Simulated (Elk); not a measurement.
# VS2: forms of DFT+U, part 2 of 2

One order of VS2 is run under several DFT+U schemes. What changes?

Elk 11.2.3 (patched build); LDA (Perdew-Wang); all-electron APW+lo, Dirac cores, scalar-relativistic bands with second-variational spin-orbit coupling.

So far, largest spin moment in the muffin-tin sphere (μB): step 2 (No U) 0.357; step 3 (U = 3.20 eV, J = 0.90 eV on V d (fully localised)) 1.10; step 4 (U = 3.20 eV on V d (fully localised)) 1.18.

## 5. U = 1.60 eV, J = 0.90 eV on V d (fully localised)

Level of this step: LDA (Perdew-Wang) with U = 1.60 eV, J = 0.90 eV on V d; all-electron APW+lo, Dirac cores, scalar-relativistic bands with second-variational spin-orbit coupling (Elk).

The same form with other values shows how far the result hangs on them.

elk.in

```
tasks
  0
  15

xctype
  3

rgkmax
  7.0

nempty
  12

swidth
  0.002

reducebf
  0.6

epsengy
  1e-05

maxscl
  100

lmaxi
  3

spinorb
  .true.

cmagz
  .true.

spinpol
  .true.

tmwrite
  .true.

sppath
  './'

avec
  6.17877179919 0.00000000000 0.00000000000
  -3.08938589969 5.35097334231 0.00000000000
  0.00000000000 0.00000000000 11.21188072305

atoms
  2
  'V.in'
  1
  0.0000000000 0.0000000000 0.0000000000   0.000000 0.000000 -0.150000
  'S.in'
  2
  0.6666666700 0.3333333300 0.7606233300   0.000000 0.000000 0.000000
  0.3333333300 0.6666666700 0.2393766700   0.000000 0.000000 0.000000

ngridk
  8 8 4

dft+u
  1 1
  1 2 0.058799 0.033074
```

On the command line:

```bash
$ OMP_NUM_THREADS=4 elk
```

Numbers of over 12 decimals in the logs are rounded to 6 here.

The log of the run:

```text
Warning(gndstate): core states of species 2 leak from the muffin-tin :   0.1213035657E-03
Warning(gndstate): forces or DFT+U at lmaxo under 8 : 6
  [figures from our tests cut]: type lmaxo 8 and lmaxapw 10
Warning(chksvso): spin-orbit splittings by the second variation are low [figures from our tests cut]: local-orbitals by j (lorbdm 7 and 8, zora) mend levels alone

--- INFO.OUT ---
┌─────────────────────────┐
│ Elk code version 11.2.3 │
└─────────────────────────┘

All units are atomic (Hartree, Bohr, etc.)

[...]
error                       :   0.9249731232E-03

Moments :
 interstitial                :   0.7895747892E-01
 muffin-tins
  species : 1 (V)
   atom 1                    :   0.6850187051
  species : 2 (S)
   atom 1                    :  -0.2597447551E-01
   atom 2                    :  -0.2597447551E-01
 total in muffin-tins        :   0.6330697541
 total moment                :   0.7120272330

┌──────────────────────────────┐
│ Self-consistent loop stopped │
└──────────────────────────────┘

Warning : core states of species 2 leak from the muffin-tin :   0.1213035657E-03

Warning : forces or DFT+U at lmaxo under 8 : 6

Wrote STATE.OUT

[key lines of the parts left out:]
total energy                :     -1743.4935658997
```

Elapsed: 86 s, on 4 threads of Arm Neoverse V1, shared host; peak memory 0.18 GiB; 5.4 min of CPU time.

Numbers from this step:

| Property | Result |
| --- | --- |
| density of states at the Fermi level | 1.322 states/eV/cell |
| moment between the spheres | 0.07896 μB |
| magnetization | 0.7120 μB |
| final state | ferromagnetic |
| largest moment | 0.6850 μB |

The largest spin moment is +0.33 μB from that of the first run.

## 6. U = 3.20 eV on V d, Slater integrals from a Yukawa potential (fully localised)

Here the screening length of a Yukawa potential is fitted to the U, and J and the other Slater integrals follow from it.

Changes to elk.in since step 5:

```diff
@@ -62,3 +62,3 @@
 dft+u
-  1 1
-  1 2 0.058799 0.033074
+  1 5
+  1 2 0.117598
```

On the command line:

```bash
$ OMP_NUM_THREADS=4 elk
```

The log of the run:

```text
Warning(gndstate): core states of species 2 leak from the muffin-tin :   0.1215720378E-03
Warning(gndstate): forces or DFT+U at lmaxo under 8 : 6
  [figures from our tests cut]: type lmaxo 8 and lmaxapw 10
Warning(chksvso): spin-orbit splittings by the second variation are low [figures from our tests cut]: local-orbitals by j (lorbdm 7 and 8, zora) mend levels alone

--- INFO.OUT ---
┌─────────────────────────┐
│ Elk code version 11.2.3 │
└─────────────────────────┘

All units are atomic (Hartree, Bohr, etc.)

[...]
error                       :   0.9357324341E-03

Moments :
 interstitial                :   0.1004244114
 muffin-tins
  species : 1 (V)
   atom 1                    :    1.088369593
  species : 2 (S)
   atom 1                    :  -0.8133303799E-01
   atom 2                    :  -0.8133303799E-01
 total in muffin-tins        :   0.9257035175
 total moment                :    1.026127929

┌──────────────────────────────┐
│ Self-consistent loop stopped │
└──────────────────────────────┘

Warning : core states of species 2 leak from the muffin-tin :   0.1215720378E-03

Warning : forces or DFT+U at lmaxo under 8 : 6

Wrote STATE.OUT

[key lines of the parts left out:]
total energy                :     -1743.4356179333
```

The job ended after 4.3 min (4 threads; peak memory 0.17 GiB).

Read from the output:

| Item | Value |
| --- | --- |
| density of states at the Fermi level | 0.6750 states/eV/cell |
| moment between the spheres | 0.1004 μB |
| magnetization | 1.026 μB |
| final state | ferromagnetic |
| largest moment | 1.088 μB |

The largest spin moment is +0.73 μB from that of the first run.

FDU.OUT:

```text

   1   2 : species, l
  0.1175979952     : F^(0)
  0.2383274932     : F^(2)
  0.1980274742     : F^(4)
  0.1175979952     : U
  0.3116821196E-01 : J
   2.135383023     : screening length λ
```

In eV, for the first corrected species: U = 3.20, J = 0.85.

## 7. U = 4.80 eV, J = 0.90 eV on V d (fully localised)

The same form with other values shows how far the result hangs on them.

Changes to elk.in since step 6:

```diff
@@ -62,3 +62,3 @@
 dft+u
-  1 5
-  1 2 0.117598
+  1 1
+  1 2 0.176397 0.033074
```

On the command line:

```bash
$ OMP_NUM_THREADS=4 elk
```

The log of the run:

```text
Warning(gndstate): core states of species 2 leak from the muffin-tin :   0.1219439257E-03
Warning(gndstate): forces or DFT+U at lmaxo under 8 : 6
  [figures from our tests cut]: type lmaxo 8 and lmaxapw 10
Warning(chksvso): spin-orbit splittings by the second variation are low [figures from our tests cut]: local-orbitals by j (lorbdm 7 and 8, zora) mend levels alone

--- INFO.OUT ---
┌─────────────────────────┐
│ Elk code version 11.2.3 │
└─────────────────────────┘

All units are atomic (Hartree, Bohr, etc.)

[...]
error                       :   0.9907832174E-03

Moments :
 interstitial                :   0.6469806284E-01
 muffin-tins
  species : 1 (V)
   atom 1                    :    1.208670860
  species : 2 (S)
   atom 1                    :  -0.1069133966
   atom 2                    :  -0.1069133966
 total in muffin-tins        :   0.9948440665
 total moment                :    1.059542129

┌──────────────────────────────┐
│ Self-consistent loop stopped │
└──────────────────────────────┘

Warning : core states of species 2 leak from the muffin-tin :   0.1219439257E-03

Warning : forces or DFT+U at lmaxo under 8 : 6

Wrote STATE.OUT

[key lines of the parts left out:]
total energy                :     -1743.3888171467
```

Run time: 2.3 min. Hardware: 4 threads; peak memory 0.16 GiB; 8.4 min of CPU time.

Read from the output:

- density of states at the Fermi level: 0.4058 states/eV/cell
- moment between the spheres: 0.06470 μB
- magnetization: 1.060 μB
- final state: ferromagnetic
- largest moment: 1.209 μB

The largest spin moment is +0.85 μB from that of the first run.

## 8. The forms together

```
                                                                  Hubbard term          state  largest spin moment (μB)  its orbital moment (μB)  CPU time
                                                                          none  ferromagnetic                     0.357                   -0.005   3.5 min
                             U = 3.20 eV, J = 0.90 eV on V d (fully localised)  ferromagnetic                     1.097                   -0.229    14 min
                                          U = 3.20 eV on V d (fully localised)  ferromagnetic                     1.179                   -0.527   6.9 min
                             U = 1.60 eV, J = 0.90 eV on V d (fully localised)  ferromagnetic                     0.685                   -0.016   5.4 min
U = 3.20 eV on V d, Slater integrals from a Yukawa potential (fully localised)  ferromagnetic                     1.088                   -0.036    16 min
                             U = 4.80 eV, J = 0.90 eV on V d (fully localised)  ferromagnetic                     1.209                   -0.672   8.4 min
```

## 9. Outcome

```json
{
 "range of the spin moment": "0.357 to 1.21 μB",
 "range of the orbital moment": "-0.67 to -0.0048 μB"
}
```

Over the forms that converged the largest spin moment runs from 0.357 to 1.21 μB. Against no U, U = 3.20 eV, J = 0.90 eV on V d in the fully localised form raises the moment by 0.74 μB. Total energies under different Hubbard terms can't be compared. Under a U a part-filled d shell can order its orbitals; no such lower state was searched for, and the cell's symmetry can forbid it.

[Logs and program files are shortened in this print: banners, set-up blocks, solver, clock and traceback lines can be left out without a mark of their own.]

[Logs are printed without paths, hosts, clocks, repeated set-up lines and the standing remarks that a program may print on its own settings, such as how far it seeks lower states.]

[Hosts, paths, dates, database ids (printed as entryN), source tags and the programs' standing remarks are cut or masked in the printed files.]

[Where a cell is said to come from a database of computed structures, the database is the Materials Project.]
